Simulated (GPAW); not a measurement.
# O K ELNES/XANES of SrHfO3 (Pm-3m) from DFT

Aim: the near-edge shape at the O K edge of SrHfO3 (Pm-3m), and what the core hole does to it.

Method: X-ray absorption from dipole matrix elements to empty bands, plane-wave PAW LDA, without spin-orbit coupling, in GPAW 26.7.0.

Report form: the programs' logs are mostly left out.

## (1) Set-up

It takes space group Pm-3m (No. 221, cubic). The conventional cell has a = 4.114 Å, b = 4.114 Å, c = 4.114 Å, α = 90.00°, β = 90.00°, γ = 90.00°. Nearest to Hf lie 6 O at 2.06 Å. Nearest to Sr lie 12 O at 2.91 Å. Nearest to O lie 2 Hf at 2.06 Å and 4 Sr at 2.91 Å. Farther neighbours and most contacts between anions are not listed.

Coordinates:

```
Hf Sr O
1.0
     4.11380    0.00000    0.00000
     0.00000    4.11380    0.00000
     0.00000    0.00000    4.11380
Hf Sr O
1 1 3
Direct
  0.00000 0.00000 0.00000
  0.50000 0.50000 0.50000
  0.00000 0.00000 0.50000
  0.00000 0.50000 0.00000
  0.50000 0.00000 0.00000
```

## (2) The field without a hole

The ground state comes first: it tells whether the system has a gap, which decides how the excited electron is treated.

File scf.py:

```python
import numpy as np
from ase import Atoms
from ase.parallel import parprint, paropen
from gpaw import GPAW, PW, FermiDirac, Mixer, MixerDif, setup_paths
from gpaw.test import gen
setup_paths.insert(0, '.')
gen('O', name='nch1s', xcname='LDA', corehole=(1, 0, 0), write_xml=True)
from gpaw.mpi import world
world.barrier()

atoms = Atoms('HfSrO3',
    cell=[[4.1138, 0, 0],
     [0, 4.1138, 0],
     [0, 0, 4.1138]],
    scaled_positions=[[0, 0, 0],
     [0.5, 0.5, 0.5],
     [0, 0, 0.5],
     [0, 0.5, 0],
     [0.5, 0, 0]],
    pbc=True)
atoms.calc = calc = GPAW(legacy_gpaw=True, mode=PW(500), xc='LDA', setups={2: 'nch1s'},
    kpts={'size': (6, 6, 6), 'gamma': True}, occupations=FermiDirac(0.05),
    charge=0, mixer=Mixer(0.1, 5, 50), maxiter=150,
    convergence={'density': 0.0001}, txt='scf.txt')
energy = atoms.get_potential_energy() + calc.get_reference_energy()
ef = calc.get_fermi_level()
out = dict(energy=energy, fermi=ef, forces=atoms.get_forces().tolist())
parprint(f'all-electron energy {energy:.4f} eV, Fermi level {ef:.4f} eV')
ev = np.array([[calc.get_eigenvalues(k, s) for k in range(len(calc.get_ibz_k_points()))] for s in range(calc.get_number_of_spins())])
out['homo'], out['lumo'], out['counts'] = ev[ev < ef].max(), ev[ev > ef].min(), sorted(set((ev < ef).sum((0, 2)).tolist()))
out['filled'] = (ev[:, 0] < ef).sum(1).tolist()
import json
with paropen('out.json', 'w') as f:
    json.dump(out, f)
```

On the command line:

```sh
$ OMP_NUM_THREADS=1 mpirun -n 4 gpaw python scf.py
```

The job ended after 15 s (4 MPI ranks of Arm Neoverse V1, shared host; peak memory 0.2 GiB).

The mesh shows a gap of 3.59 eV, so the hole is first treated in a charged cell, without the excited electron.

## (3) Spectrum without a core hole, O atom 3

Without a hole the spectrum is the empty density of states of the right symmetry on the absorber, weighted by matrix elements. It needs only the small cell and serves as the baseline. The data set with a hole of occupation 0 only carries the core orbital.

The absorber has 2 Hf at 2.06 Å (linear, site symmetry 4/mmm).

File xas.py:

```python
import numpy as np
from ase import Atoms
from ase.parallel import parprint, paropen
from gpaw import GPAW, PW, FermiDirac, Mixer, MixerDif, setup_paths
from gpaw.test import gen
setup_paths.insert(0, '.')
gen('O', name='nch1s', xcname='LDA', corehole=(1, 0, 0), write_xml=True)
from gpaw.mpi import world
world.barrier()

atoms = Atoms('HfSrO3',
    cell=[[4.1138, 0, 0],
     [0, 4.1138, 0],
     [0, 0, 4.1138]],
    scaled_positions=[[0, 0, 0],
     [0.5, 0.5, 0.5],
     [0, 0, 0.5],
     [0, 0.5, 0],
     [0.5, 0, 0]],
    pbc=True)
atoms.calc = calc = GPAW(legacy_gpaw=True, mode=PW(500), xc='LDA', setups={2: 'nch1s'},
    kpts={'size': (6, 6, 6), 'gamma': True}, occupations=FermiDirac(0.02),
    charge=0, mixer=Mixer(0.1, 5, 50), maxiter=150,
    convergence={'density': 0.0001}, txt='scf.txt')
energy = atoms.get_potential_energy() + calc.get_reference_energy()
ef = calc.get_fermi_level()
out = dict(energy=energy, fermi=ef, forces=atoms.get_forces().tolist())
parprint(f'all-electron energy {energy:.4f} eV, Fermi level {ef:.4f} eV')
ev = np.array([[calc.get_eigenvalues(k, s) for k in range(len(calc.get_ibz_k_points()))] for s in range(calc.get_number_of_spins())])
out['homo'], out['lumo'], out['counts'] = ev[ev < ef].max(), ev[ev > ef].min(), sorted(set((ev < ef).sum((0, 2)).tolist()))
out['filled'] = (ev[:, 0] < ef).sum(1).tolist()

from ase.units import Ha
from gpaw.xas import dipole_matrix_elements
nb = int(calc.get_number_of_electrons() / 2) + 50
top, nb = nb, nb + 8 + nb // 12
nscf = calc.fixed_density(kpts={'size': (6, 6, 6), 'gamma': True}, nbands=nb,
    convergence={'bands': top, 'eigenstates': 1e-5}, maxiter=60, txt='nscf.txt')
cell = atoms.cell.array
ops = [cell.T @ U.T @ np.linalg.inv(cell.T) for U in nscf.wfs.kd.symmetry.op_scc]
filled = [20]  # bands filled in the ground state, by spin
E = np.arange(-25, 34, 0.1)
fwhm = np.interp(E, [4, 25], [0.9, 3.5])
Y, X, zero, highest = 0, 0, 1e9, 1e9
for spin in range(nscf.get_number_of_spins()):
    wfs = nscf.wfs
    A = dipole_matrix_elements(wfs.setups[2])
    eps = np.zeros((wfs.kd.nibzkpts, nb))
    d = np.zeros((3, A.shape[1], wfs.kd.nibzkpts, nb), complex)
    for kpt in wfs.kpt_u:
        if kpt.s == spin and 2 in kpt.P_ani:
            eps[kpt.k] = kpt.eps_n * Ha
            d[:, :, kpt.k] = (kpt.weight * wfs.nspins / 2) ** 0.5 * np.inner(A, kpt.P_ani[2])
    world.sum(eps)
    world.sum(d)
    T = np.einsum('amkn,bmkn->abkn', d, d.conj()).real
    T = sum(np.einsum('ai,ijkn,bj->abkn', R, T, R) for R in ops) / len(ops)
    empty = np.ones_like(eps, bool) & (np.arange(nb) >= filled[spin])
    zero, highest = min(zero, eps[empty].min()), min(highest, eps[:, top - 1].min())
    lines = [(eps, T, empty)] if spin == 0 else lines + [(eps, T, empty)]
for eps, T, empty in lines:
    f = np.einsum('aakn->akn', T).reshape(3, -1)
    x = eps.ravel() - zero
    w = np.interp(x, E, fwhm) / 2.35482
    g = np.exp(-0.5 * ((E[:, None] - x) / w) ** 2) / (w * (2 * np.pi) ** 0.5)
    Y = Y + (f * empty.ravel()) @ g.T
    X = X + (f * ~empty.ravel()) @ g.T
out.update(E=E.round(2).tolist(), xas=Y.tolist(), xes=X.tolist(), zero=zero, valid=highest - zero, nk=len(eps), nb=nb)
for i in range(0, len(E), 10):
    parprint(f'{E[i]:7.2f}', *(f'{v:10.3e}' for v in Y[:, i]))
import json
with paropen('out.json', 'w') as f:
    json.dump(out, f)
```

On the command line:

```sh
$ OMP_NUM_THREADS=1 mpirun -n 4 gpaw python xas.py
```

Wall time 37 s (4 MPI ranks); peak memory 0.28 GiB; 2.5 min of CPU time.

The O K spectrum, O atom 3, no core hole (energy from the lowest empty level; intensity scaled to a mean of 1 over the first 20 eV):

```tsv
E (eV)	intensity
-2.00	0.00
-1.25	0.00
-0.50	0.00
0.25	0.06
1.00	0.28
1.75	0.76
2.50	1.82
3.25	1.76
4.00	2.17
4.75	1.94
5.50	0.92
6.25	0.73
7.00	0.76
7.75	0.76
8.50	1.11
9.25	1.59
10.00	1.82
10.75	1.67
11.50	1.18
12.25	0.76
13.00	0.57
13.75	0.50
14.50	0.53
15.25	0.69
16.00	0.84
16.75	0.87
17.50	0.79
18.25	0.68
19.00	0.59
19.75	0.51
20.50	0.43
21.25	0.37
22.00	0.33
22.75	0.33
23.50	0.36
24.25	0.42
25.00	0.48
25.75	0.55
26.50	0.62
27.25	0.70
28.00	0.77
28.75	0.83
29.50	0.87
30.25	0.88
31.00	0.87
31.75	0.84
```

Main maxima below 24 eV (height): 2.8 eV (1.93), 4.3 eV (2.36), 10.1 eV (1.83) and 16.6 eV (0.88). A K edge sees empty p states; the first features are O p mixed into the empty d states of the Hf neighbours, and the broad ones above probably into the cations' higher empty bands.

The same matrix elements for filled bands give the O K emission of O atom 3 (ground-state approximation; energy from the lowest empty level, largest value 1):

```tsv
E (eV)	emission
-24.00	0.00
-23.25	0.00
-22.50	0.00
-21.75	0.00
-21.00	0.00
-20.25	0.00
-19.50	0.00
-18.75	0.00
-18.00	0.00
-17.25	0.00
-16.50	0.00
-15.75	0.00
-15.00	0.00
-14.25	0.00
-13.50	0.00
-12.75	0.00
-12.00	0.00
-11.25	0.00
-10.50	0.00
-9.75	0.00
-9.00	0.00
-8.25	0.09
-7.50	0.43
-6.75	0.60
-6.00	0.69
-5.25	0.73
-4.50	0.99
-3.75	0.50
-3.00	0.03
-2.25	0.00
-1.50	0.00
-0.75	0.00
0.00	0.00
0.75	0.00
1.50	0.00
2.25	0.00
3.00	0.00
```

Emission maxima: -4.4 eV (1.00).

## (4) Supercell without a hole, the energy reference

The photon energy needs a difference of total energies, so the cell and mesh of the coming hole run are first run without a hole.

scf.py: that of step 2 with these lines changed.

```diff
@@ -10,7 +10,11 @@
 
-atoms = Atoms('HfSrO3',
-    cell=[[4.1138, 0, 0],
-     [0, 4.1138, 0],
-     [0, 0, 4.1138]],
+atoms = Atoms('Hf4Sr4O12',
+    cell=[[4.1138, 4.1138, 4.1138],
+     [-4.1138, 4.1138, -4.1138],
+     [-4.1138, -4.1138, 4.1138]],
     scaled_positions=[[0, 0, 0],
+     [0, 0.5, 0.5],
+     [0.5, 0, 0.5],
+     [0.5, 0.5, 0],
+     [0.5, 0, 0],
      [0.5, 0.5, 0.5],
@@ -18,6 +22,17 @@
      [0, 0.5, 0],
-     [0.5, 0, 0]],
+     [0.25, 0, 0.25],
+     [0.25, 0.5, 0.75],
+     [0.75, 0, 0.75],
+     [0.75, 0.5, 0.25],
+     [0.25, 0.25, 0],
+     [0.25, 0.75, 0.5],
+     [0.75, 0.25, 0.5],
+     [0.75, 0.75, 0],
+     [0, 0.75, 0.75],
+     [0, 0.25, 0.25],
+     [0.5, 0.75, 0.25],
+     [0.5, 0.25, 0.75]],
     pbc=True)
-atoms.calc = calc = GPAW(legacy_gpaw=True, mode=PW(500), xc='LDA', setups={2: 'nch1s'},
-    kpts={'size': (6, 6, 6), 'gamma': True}, occupations=FermiDirac(0.05),
+atoms.calc = calc = GPAW(legacy_gpaw=True, mode=PW(500), xc='LDA', setups={8: 'nch1s'},
+    kpts={'size': (3, 3, 3), 'gamma': True}, occupations=FermiDirac(0.02),
     charge=0, mixer=Mixer(0.1, 5, 50), maxiter=150,
```

On the command line:

```sh
$ OMP_NUM_THREADS=1 mpirun -n 4 gpaw python scf.py
```

Wall time 53 s (4 MPI ranks); peak memory 0.31 GiB.

Reference energy: -2008663.329 eV with the cores included.

## (5) Spectrum with FCH, O atom 3

The holes are 7.1 Å apart. In GPAW the data set carries the hole's charge, so charge=0 means a charged cell and charge=-1 a neutral one. The excited electron is left out and a uniform background balances the charge. After the field has converged, empty bands are computed with the density fixed and the dipole matrix elements are summed.

xas.py: that of step 3 with these lines changed.

```diff
@@ -6,3 +6,3 @@
 setup_paths.insert(0, '.')
-gen('O', name='nch1s', xcname='LDA', corehole=(1, 0, 0), write_xml=True)
+gen('O', name='fch1s', xcname='LDA', corehole=(1, 0, 1), write_xml=True)
 from gpaw.mpi import world
@@ -10,7 +10,11 @@
 
-atoms = Atoms('HfSrO3',
-    cell=[[4.1138, 0, 0],
-     [0, 4.1138, 0],
-     [0, 0, 4.1138]],
+atoms = Atoms('Hf4Sr4O12',
+    cell=[[4.1138, 4.1138, 4.1138],
+     [-4.1138, 4.1138, -4.1138],
+     [-4.1138, -4.1138, 4.1138]],
     scaled_positions=[[0, 0, 0],
+     [0, 0.5, 0.5],
+     [0.5, 0, 0.5],
+     [0.5, 0.5, 0],
+     [0.5, 0, 0],
      [0.5, 0.5, 0.5],
@@ -18,6 +22,17 @@
      [0, 0.5, 0],
-     [0.5, 0, 0]],
+     [0.25, 0, 0.25],
+     [0.25, 0.5, 0.75],
+     [0.75, 0, 0.75],
+     [0.75, 0.5, 0.25],
+     [0.25, 0.25, 0],
+     [0.25, 0.75, 0.5],
+     [0.75, 0.25, 0.5],
+     [0.75, 0.75, 0],
+     [0, 0.75, 0.75],
+     [0, 0.25, 0.25],
+     [0.5, 0.75, 0.25],
+     [0.5, 0.25, 0.75]],
     pbc=True)
-atoms.calc = calc = GPAW(legacy_gpaw=True, mode=PW(500), xc='LDA', setups={2: 'nch1s'},
-    kpts={'size': (6, 6, 6), 'gamma': True}, occupations=FermiDirac(0.02),
+atoms.calc = calc = GPAW(legacy_gpaw=True, mode=PW(500), xc='LDA', setups={8: 'fch1s'},
+    kpts={'size': (3, 3, 3), 'gamma': True}, occupations=FermiDirac(0.02),
     charge=0, mixer=Mixer(0.1, 5, 50), maxiter=150,
@@ -34,5 +49,5 @@
 from gpaw.xas import dipole_matrix_elements
-nb = int(calc.get_number_of_electrons() / 2) + 50
+nb = int(calc.get_number_of_electrons() / 2) + 188
 top, nb = nb, nb + 8 + nb // 12
-nscf = calc.fixed_density(kpts={'size': (6, 6, 6), 'gamma': True}, nbands=nb,
+nscf = calc.fixed_density(kpts={'size': (4, 4, 4), 'gamma': True}, nbands=nb,
     convergence={'bands': top, 'eigenstates': 1e-5}, maxiter=60, txt='nscf.txt')
@@ -40,4 +55,4 @@
 ops = [cell.T @ U.T @ np.linalg.inv(cell.T) for U in nscf.wfs.kd.symmetry.op_scc]
-filled = [20]  # bands filled in the ground state, by spin
-E = np.arange(-25, 34, 0.1)
+filled = [80]  # bands filled in the ground state, by spin
+E = np.arange(-6, 34, 0.1)
 fwhm = np.interp(E, [4, 25], [0.9, 3.5])
@@ -46,3 +61,3 @@
     wfs = nscf.wfs
-    A = dipole_matrix_elements(wfs.setups[2])
+    A = dipole_matrix_elements(wfs.setups[8])
     eps = np.zeros((wfs.kd.nibzkpts, nb))
@@ -50,5 +65,5 @@
     for kpt in wfs.kpt_u:
-        if kpt.s == spin and 2 in kpt.P_ani:
+        if kpt.s == spin and 8 in kpt.P_ani:
             eps[kpt.k] = kpt.eps_n * Ha
-            d[:, :, kpt.k] = (kpt.weight * wfs.nspins / 2) ** 0.5 * np.inner(A, kpt.P_ani[2])
+            d[:, :, kpt.k] = (kpt.weight * wfs.nspins / 2) ** 0.5 * np.inner(A, kpt.P_ani[8])
     world.sum(eps)
```

On the command line:

```sh
$ OMP_NUM_THREADS=1 mpirun -n 4 gpaw python xas.py
```

It took 6.5 min on 4 MPI ranks; peak memory 0.65 GiB; 26 min of CPU time.

The O K spectrum, O atom 3, full core hole (charged cell) (energy from the lowest empty level; intensity scaled to a mean of 1 over the first 20 eV):

```tsv
E (eV)	intensity
-2.0	0.00
-1.4	0.00
-0.8	0.00
-0.2	0.02
0.4	0.20
1.0	0.81
1.6	2.13
2.2	2.88
2.8	1.36
3.4	1.44
4.0	1.33
4.6	0.95
5.2	0.92
5.8	1.04
6.4	1.12
7.0	1.11
7.6	1.52
8.2	1.97
8.8	1.80
9.4	1.32
10.0	0.95
10.6	0.78
11.2	0.65
11.8	0.50
12.4	0.38
13.0	0.32
13.6	0.37
14.2	0.54
14.8	0.75
15.4	0.92
16.0	1.00
16.6	0.95
17.2	0.83
17.8	0.70
18.4	0.59
19.0	0.53
19.6	0.48
20.2	0.44
20.8	0.41
21.4	0.39
22.0	0.40
22.6	0.44
23.2	0.49
23.8	0.56
24.4	0.63
25.0	0.70
25.6	0.77
26.2	0.85
26.8	0.93
27.4	0.99
28.0	1.05
28.6	1.10
29.2	1.12
29.8	1.12
30.4	1.10
31.0	1.06
31.6	1.01
```

Main maxima below 24 eV (height): 2.0 eV (3.02), 3.6 eV (1.50), 8.3 eV (1.98) and 16.1 eV (1.00). 

The hole costs E(hole) − E(ground) = 525.98 eV, and the lowest empty level of the hole cell on the spectrum's mesh lies at 9.24 eV, which puts the zero at 535.23 eV. One term is added: -8.83 eV, since the hole is spin-paired here and a spin-polarised one costs that much less in the free atom (computed apart). The photon energy is then 526.39 eV. The functional and the charged cell's background leave an error in such absolute values: in the free atom LDA prices this hole 4.1 eV below PBE (computed apart), and PBE is itself good to a few eV.

## (6) Excitation energy, O atom 3

With the excited electron kept in the cell the system stays neutral, and the energy difference is an excitation energy by itself. In a small cell that electron takes up a good share of the lowest empty band, or all of one, which shifts the value from the true onset.

Changed against the first core-hole run: core hole to XCH, with the smearing that suits a partly filled band.

scf.py: that of step 4 with these lines changed.

```diff
@@ -6,3 +6,3 @@
 setup_paths.insert(0, '.')
-gen('O', name='nch1s', xcname='LDA', corehole=(1, 0, 0), write_xml=True)
+gen('O', name='fch1s', xcname='LDA', corehole=(1, 0, 1), write_xml=True)
 from gpaw.mpi import world
@@ -35,5 +35,5 @@
     pbc=True)
-atoms.calc = calc = GPAW(legacy_gpaw=True, mode=PW(500), xc='LDA', setups={8: 'nch1s'},
-    kpts={'size': (3, 3, 3), 'gamma': True}, occupations=FermiDirac(0.02),
-    charge=0, mixer=Mixer(0.1, 5, 50), maxiter=150,
+atoms.calc = calc = GPAW(legacy_gpaw=True, mode=PW(500), xc='LDA', setups={8: 'fch1s'},
+    kpts={'size': (3, 3, 3), 'gamma': True}, occupations=FermiDirac(0.04),
+    charge=-1, mixer=Mixer(0.1, 5, 50), maxiter=150,
     convergence={'density': 0.0001}, txt='scf.txt')
```

On the command line:

```sh
$ OMP_NUM_THREADS=1 mpirun -n 4 gpaw python scf.py
```

The job ended after 61 s (4 MPI ranks; peak memory 0.32 GiB; 4.1 min of CPU time).

The total-energy difference is 535.69 eV. With the free-atom term of -8.83 eV for this edge, the photon energy is 526.86 eV.

## (7) Supercell without a hole, the energy reference

The cutoff changes for the next run, so it gets a reference energy of its own.

scf.py: that of step 6 with these lines changed.

```diff
@@ -6,3 +6,3 @@
 setup_paths.insert(0, '.')
-gen('O', name='fch1s', xcname='LDA', corehole=(1, 0, 1), write_xml=True)
+gen('O', name='nch1s', xcname='LDA', corehole=(1, 0, 0), write_xml=True)
 from gpaw.mpi import world
@@ -35,5 +35,5 @@
     pbc=True)
-atoms.calc = calc = GPAW(legacy_gpaw=True, mode=PW(500), xc='LDA', setups={8: 'fch1s'},
-    kpts={'size': (3, 3, 3), 'gamma': True}, occupations=FermiDirac(0.04),
-    charge=-1, mixer=Mixer(0.1, 5, 50), maxiter=150,
+atoms.calc = calc = GPAW(legacy_gpaw=True, mode=PW(160), xc='LDA', setups={8: 'nch1s'},
+    kpts={'size': (3, 3, 3), 'gamma': True}, occupations=FermiDirac(0.02),
+    charge=0, mixer=Mixer(0.1, 5, 50), maxiter=150,
     convergence={'density': 0.0001}, txt='scf.txt')
```

Elapsed: 17 s, on 4 MPI ranks; peak memory 0.21 GiB; 69 s of CPU time.

The run finished; it serves as a test, and its numbers are not taken as the result.

## (8) Spectrum with FCH, O atom 3

This attempt departs from the first core-hole run: cutoff (eV) to 160.

xas.py: that of step 5 with these lines changed.

```diff
@@ -35,3 +35,3 @@
     pbc=True)
-atoms.calc = calc = GPAW(legacy_gpaw=True, mode=PW(500), xc='LDA', setups={8: 'fch1s'},
+atoms.calc = calc = GPAW(legacy_gpaw=True, mode=PW(160), xc='LDA', setups={8: 'fch1s'},
     kpts={'size': (3, 3, 3), 'gamma': True}, occupations=FermiDirac(0.02),
@@ -51,3 +51,3 @@
 top, nb = nb, nb + 8 + nb // 12
-nscf = calc.fixed_density(kpts={'size': (4, 4, 4), 'gamma': True}, nbands=nb,
+nscf = calc.fixed_density(kpts={'size': (3, 3, 3), 'gamma': True}, nbands=nb,
     convergence={'bands': top, 'eigenstates': 1e-5}, maxiter=60, txt='nscf.txt')
```

On the command line:

```sh
$ OMP_NUM_THREADS=1 mpirun -n 4 gpaw python xas.py
```

It took 62 s on 4 MPI ranks; peak memory 0.24 GiB.

The run finished. A setting was moved off its sound value on purpose, so it serves as a test and not as the result.

The fault put into the input: the cutoff is far too low.

This run also has another mesh (3×3×3 against 4×4×4), so part of the 68 % r.m.s. difference comes from the mesh. The highest intensity below 16 eV goes from 2.0 eV (3.02) to 3.3 eV (2.32).

```tsv
E (eV)	first run	this run
-2.0	0.00	0.00
-0.5	0.00	0.00
1.0	0.81	0.06
2.5	2.05	0.86
4.0	1.33	1.75
5.5	0.98	1.46
7.0	1.11	0.98
8.5	1.96	0.72
10.0	0.95	1.42
11.5	0.57	1.82
13.0	0.32	0.94
14.5	0.64	0.56
16.0	1.00	0.57
17.5	0.76	0.85
19.0	0.53	0.91
20.5	0.42	0.61
22.0	0.40	0.43
23.5	0.52	0.39
25.0	0.70	0.46
26.5	0.89	0.58
28.0	1.05	0.69
29.5	1.13	0.84
31.0	1.06	0.98
```

## (9) With and without the hole

Both curves are counted from their own zero, so only the shift of weight within the empty states shows.

```tsv
E (eV)	no hole	FCH
-2.0	0.00	0.00
-1.0	0.00	0.00
0.0	0.02	0.05
1.0	0.28	0.81
2.0	1.17	3.02
3.0	1.89	1.24
4.0	2.17	1.33
5.0	1.55	0.89
6.0	0.71	1.08
7.0	0.76	1.11
8.0	0.83	1.88
9.0	1.44	1.65
10.0	1.82	0.95
11.0	1.53	0.69
12.0	0.87	0.45
13.0	0.57	0.32
14.0	0.49	0.47
15.0	0.63	0.81
16.0	0.84	1.00
17.0	0.85	0.88
18.0	0.72	0.66
19.0	0.59	0.53
20.0	0.48	0.45
21.0	0.39	0.40
22.0	0.33	0.40
23.0	0.34	0.47
24.0	0.40	0.58
25.0	0.48	0.70
26.0	0.58	0.82
27.0	0.68	0.95
28.0	0.77	1.05
29.0	0.84	1.11
30.0	0.88	1.12
31.0	0.87	1.06
32.0	0.83	0.96
```

With each curve scaled to its own mean, the area from −2 to 6 eV with the hole is 7.7 against 7.4, and the centre of weight from −1 to 20 eV moves by -0.6 eV (first and strongest maxima below 20 eV: 2.8 eV (1.93), 4.3 eV (2.36) and 10.1 eV (1.83) without the hole, 2.0 eV (3.02), 3.6 eV (1.50) and 8.3 eV (1.98) with it); the shape changes all the same, by 53 % r.m.s.

## (10) Outcome

```
absorber and edge                               : O K, atom 3 of the ground-state input (counted from 1)
surroundings                                    : 2 Hf at 2.06 Å (linear, site symmetry 4/mmm)
highest intensity below 16 eV                   : 2.0 eV above the zero, height 3.02
photon energy of the zero, with the added terms : 526.4 eV (raw 535.2 eV; LDA puts this hole about 4 eV below PBE, itself good to a few eV)
```

What this shows: The O K edge of atom 3, with 2 Hf at 2.06 Å (linear, site symmetry 4/mmm), has its highest intensity of the first 16 eV at 2.0 eV above the zero, near 528 eV in photon energy (LDA puts this hole about 4 eV below PBE, itself good to a few eV), 3.0 times the mean level of the first 20 eV (Gaussian full width 0.9 eV up to 4 eV, rising linearly to 3.5 eV at 25 eV). With each curve scaled to its own mean, the area from −2 to 6 eV with the hole is 7.7 against 7.4, and the centre of weight from −1 to 20 eV moves by -0.6 eV (first and strongest maxima below 20 eV: 2.8 eV (1.93), 4.3 eV (2.36) and 10.1 eV (1.83) without the hole, 2.0 eV (3.02), 3.6 eV (1.50) and 8.3 eV (1.98) with it); the shape changes all the same, by 53 % r.m.s. The neutral-cell energy lies +0.5 eV from the charged-cell zero, a gap made of the charged-cell error and of where the added electron settles. The mesh is coarse (0.27 Å⁻¹ between points), so small maxima may be mesh ripples. Lifetime broadening is put in by hand, and intensities beyond about 20 eV depend on it and on the partial waves; weight that the partial waves miss at high energy is lost. The structure is a published determination, not relaxed.

[Logs are printed without paths, hosts, clocks, repeated set-up lines and the standing remarks that a program may print on its own settings, such as how far it seeks lower states.]

[Hosts, paths, dates, database ids (printed as entryN), source tags and the programs' standing remarks are cut or masked in the printed files.]

[Lists of maxima count a maximum above −3 eV only where it reaches 4 % of the highest in the window and stands out from its surroundings by 2 % of it (1.5 % where it reaches 55 %); shoulders and weaker maxima are passed over, and of the rest the first, up to two pre-edge ones and the few strongest are named.]
